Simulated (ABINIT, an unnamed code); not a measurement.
# How the form of the self-energy moves the gap of BN (P6_3/mmc), part 2 of 2

Wanted: the gap of BN (P6_3/mmc) under several approximations, with cost.

ABINIT 10.8.3; PBE and many-body steps on it, plane waves. Known limits of the many-body steps: not at the basis limit; coarse k mesh.

So far. Step 3 (Screening, 6×6×4 mesh, 140 bands, screening to 212.2 eV): Local fields lower ε∞ by 7 %. On a Γ-centred mesh this coarse the value itself is usually too large, while a short band sum pulls it down. Step 4 (G0W0, Godby-Needs plasmon pole): The gap on the mesh goes from 4.31 eV to 5.79 eV, a correction of +1.47 eV.

### Step 5. G0W0, von der Linden-Horsch plasmon pole

Level of this step: G0W0 on PBE, plane waves, norm-conserving pseudopotentials (ABINIT).

Input file run.abi:

```
acell 3*1.0 Angstrom
rprim 
  2.503989999987 0.000000000003 0.000000000000
  -1.251994999996 2.168518950810 0.000000000000
  0.000000000000 0.000000000000 6.661200000000
ntypat 2
znucl 5 7
natom 4
typat 1 1 2 2
xred 
  0.333333333333 0.666666666667 0.250000000000
  0.666666666667 0.333333333333 0.750000000000
  0.333333333333 0.666666666667 0.750000000000
  0.666666666667 0.333333333333 0.250000000000
pp_dirpath "pseudos"
pseudos "B.upf, N.upf"
ecut 36
ngkpt 6 6 4
nshiftk 1
shiftk 0 0 0
kptopt 1
chksymbreak 0
istwfk *1
occopt 1
irdwfk 1
optdriver 4
nband 140
gwcalctyp 0
ecutsigx 36
symsigma 1
nkptgw 3
kptgw 
  0.3333333333 0.3333333333 0.5000000000
  0.5000000000 0.0000000000 0.0000000000
  0.0000000000 0.0000000000 0.0000000000
bdgw 
  7 10
  7 10
  7 10
ecuteps 7.8
irdscr 1
ppmodel 3
indata_prefix "in"
outdata_prefix "out"
tmpdata_prefix "tmp"
```

On the command line:

```
$ OMP_NUM_THREADS=1 mpirun -n 8 abinit run.abi > log
```

Output:

```text
.Version 10.8.3 of ABINIT. v10.8.2 released Aug 2026.

 Symmetries : space group P6_3/m m c (#194); Bravais hP (primitive hexag.)
[... echo of the input left out ...]
== DATASET  1 ==================================================================
-   mpi_nproc: 8, omp_nthreads: 1 (-1 if OMP is not activated)

--- !DatasetInfo
iteration_state: {dtset: 1, }
dimensions: {natom: 4, nkpt: 21, mband: 140, nsppol: 1, nspinor: 1, nspden: 1, mpw: 2542, }
cutoff_energies: {ecut:  36.0, pawecutdg:  -1.0, }
electrons: {nelect:   1.60000000E+01, charge:   0.00000000E+00, occopt:   1.00000000E+00, tsmear:   1.00000000E-02, }

 SIGMA: Calculation of the GW corrections

 Based on a program developped by R.W. Godby, V. Olevano, G. Onida, and L. Reining.
 Incorporated in ABINIT by V. Olevano, G.-M. Rignanese, and M. Torrent.
.Using double precision arithmetic ; gwpc =  8

[... cell and pseudopotentials left out ...]
--------------------------------------------------------------------------------

 ==== K-mesh for the wavefunctions ====
 Number of points in the irreducible wedge :    21
[... list of points left out ...]
 Together with 24 symmetry operations and time-reversal symmetry
 yields   144 points in the full Brillouin Zone.

 ==== Q-mesh for screening function ====
 Number of points in the irreducible wedge :    21
[... list of points left out ...]
 Together with 24 symmetry operations and time-reversal symmetry
 yields   144 points in the full Brillouin Zone.

 vcoul_init : cutoff-mode = AUXILIARY_FUNCTION
 q-points for optical limit:   1
     1)      0.000010    0.000020    0.000030
 setmesh: FFT mesh size selected  =    24x   24x   72
          total number of points  =        41472

 Number of electrons calculated from density =   16.0000; Expected =   16.0000
[...]
number of plane-waves for wavefunctions          2481
 number of bands                                   140
 number of q-points in IBZ                          21
 number of frequencies                               2
 number of real frequencies                          1
 number of imag frequencies                          1

 matrix elements of self-energy operator (all in [eV])

 Perturbative Calculation

--- !SelfEnergy_ee
iteration_state: {dtset: 1, }
kpoint     : [   0.333,    0.333,    0.500, ]
spin       : 1
KS_gap     :    4.670
QP_gap     :    6.271
Delta_QP_KS:    1.602
data: !SigmaeeData |
     Band     E0 <VxcDFT>   SigX SigC(E0)      Z dSigC/dE  Sig(E)    E-E0       E
        7   2.782 -16.630 -19.896   1.965   0.854  -0.171 -17.741  -1.110   1.672
        8   2.782 -16.630 -19.896   1.965   0.854  -0.171 -17.741  -1.110   1.672
        9   7.451 -10.920  -5.627  -4.733   0.877  -0.140 -10.429   0.491   7.943
[...]
--- !SelfEnergy_ee
iteration_state: {dtset: 1, }
kpoint     : [   0.500,    0.000,    0.000, ]
spin       : 1
KS_gap     :    4.750
QP_gap     :    6.313
Delta_QP_KS:    1.562
data: !SigmaeeData |
     Band     E0 <VxcDFT>   SigX SigC(E0)      Z dSigC/dE  Sig(E)    E-E0       E
[...]
--- !SelfEnergy_ee
iteration_state: {dtset: 1, }
kpoint     : [   0.000,    0.000,    0.000, ]
spin       : 1
KS_gap     :    6.581
QP_gap     :    7.881
Delta_QP_KS:    1.300
data: !SigmaeeData |
     Band     E0 <VxcDFT>   SigX SigC(E0)      Z dSigC/dE  Sig(E)    E-E0       E
[...]
9   8.056  -8.607  -4.485  -4.161   0.896  -0.116  -8.642  -0.035   8.022
       10  13.045 -13.671  -7.109  -5.098   0.861  -0.161 -12.410   1.261  14.306

== END DATASET(S) ==============================================================
================================================================================

 -outvars: echo values of variables after computation  --------
           etotal      0.0000000000E+00
            nband         140
             nkpt          21
          spgroup         194
 [... the other variables as echoed above ...]

 Calculation completed.
```

Numbers from this step:

- G0W0 gap on the points computed: 5.788 eV
- starting gap on the mesh: 4.314 eV
- k of the valence top: 0.3333, 0.3333, 0.5
- k of the conduction bottom: 0.5, 0, 0
- Z at the valence top: 0.854
- Z at the conduction bottom: 0.883
- least direct G0W0 gap on the computed points: 6.271 eV

Against G0W0 in ABINIT (6×6×4 mesh, 140 bands, screening to 212.2 eV, Godby-Needs plasmon pole), the gap moves by +0.002 eV.

### Step 6. G0W0, Hybertsen-Louie plasmon pole

run.abi: that of step 5 with these lines changed.

```diff
@@ -41,3 +41,3 @@
 irdscr 1
-ppmodel 3
+ppmodel 2
 indata_prefix "in"
```

Output:

```text
.Version 10.8.3 of ABINIT. v10.8.2 released Aug 2026.

 Symmetries : space group P6_3/m m c (#194); Bravais hP (primitive hexag.)
[... echo of the input left out ...]
== DATASET  1 ==================================================================
-   mpi_nproc: 8, omp_nthreads: 1 (-1 if OMP is not activated)

--- !DatasetInfo
iteration_state: {dtset: 1, }
dimensions: {natom: 4, nkpt: 21, mband: 140, nsppol: 1, nspinor: 1, nspden: 1, mpw: 2542, }
cutoff_energies: {ecut:  36.0, pawecutdg:  -1.0, }
[...]
Band     E0 <VxcDFT>   SigX SigC(E0)      Z dSigC/dE  Sig(E)    E-E0       E
[...]
9   8.056  -8.607  -4.485  -4.027   0.879  -0.138  -8.524   0.084   8.140
       10  13.045 -13.671  -7.109  -5.044   0.840  -0.191 -12.396   1.275  14.320

== END DATASET(S) ==============================================================
================================================================================

 -outvars: echo values of variables after computation  --------
           etotal      0.0000000000E+00
            nband         140
             nkpt          21
          spgroup         194
 [... the other variables as echoed above ...]

 Calculation completed.
```

Numbers from this step:

```
G0W0 gap on the points computed              : 6.051 eV
starting gap on the mesh                     : 4.314 eV
k of the valence top                         : 0.3333, 0.3333, 0.5
k of the conduction bottom                   : 0.5, 0, 0
least direct G0W0 gap on the computed points : 6.541 eV
```

Against G0W0 in ABINIT (6×6×4 mesh, 140 bands, screening to 212.2 eV, Godby-Needs plasmon pole), the gap moves by +0.265 eV.

### Step 7. The runs together

```
                                     run   mesh  bands  screening cutoff (eV)  DFT gap (eV)  gap on the mesh (eV)  direct (eV)  ε∞ used
          G0W0, Godby-Needs plasmon pole  6×6×4    140                  212.2         4.314                 5.786        6.258     4.22
G0W0, von der Linden-Horsch plasmon pole  6×6×4    140                  212.2         4.314                 5.788        6.271     4.22
      G0W0, Hybertsen-Louie plasmon pole  6×6×4    140                  212.2         4.314                 6.051        6.541     4.22
```

### Step 8. What came out

```json
{"G0W0, Godby-Needs plasmon pole": "5.786 eV", "G0W0, von der Linden-Horsch plasmon pole": "5.788 eV", "G0W0, Hybertsen-Louie plasmon pole": "6.051 eV", "known limits": "not at the basis limit; coarse k mesh"}
```

In words: G0W0, von der Linden-Horsch plasmon pole: +0.002 eV against G0W0, Godby-Needs plasmon pole. G0W0, Hybertsen-Louie plasmon pole: +0.265 eV against G0W0, Godby-Needs plasmon pole. Against experiment, by G0W0, Godby-Needs plasmon pole: the gap of 5.79 eV lies −0.19 eV from the measured 5.98 eV (exciton, quoted 2008). An exciton line or allowed optical edge lies below the quasiparticle gap by the binding energy; a forbidden edge can push the onset above it. These are gaps on the mesh, at modest bands and cutoff. The calculation has static nuclei and no excitons; a measured gap holds zero-point and thermal motion, which mostly lowers it. Bands and cutoff are finite, so the gap is not at the basis limit. The miss can reach some tenths of an eV and take either sign; the mesh is an error of its own. In the G0W0 runs levels were corrected at 3 k points alone, so a gap called «on the mesh» is the least over those, and an edge elsewhere would be missed. The 6×6×4 mesh is coarse for this cell, which bears on the long-range parts of exchange and screening.

[Paths, hosts, dates, memory and timing lines, banners, echoed tables and standing remarks are left out of the program output.]

[Logs are printed without paths, hosts, clocks, repeated set-up lines and the standing remarks that a program may print on its own settings, such as how far it seeks lower states.]

[Runs of the session that timed out or met a known fault of the program may be left out.]

[Hosts, paths, dates, database ids (printed as entryN), source tags and the programs' standing remarks are cut or masked in the printed files.]

[G0W0 gaps are taken among the corrected bands and points alone; a level outside them can change the order at an edge.]

[Where the unnamed code stands beside ABINIT at settings called matched, ABINIT's density can come from a denser mesh and the files from another edition; pairs whose starting gaps differed by over 0.03 eV were left out, so agreement reads better than it is.]
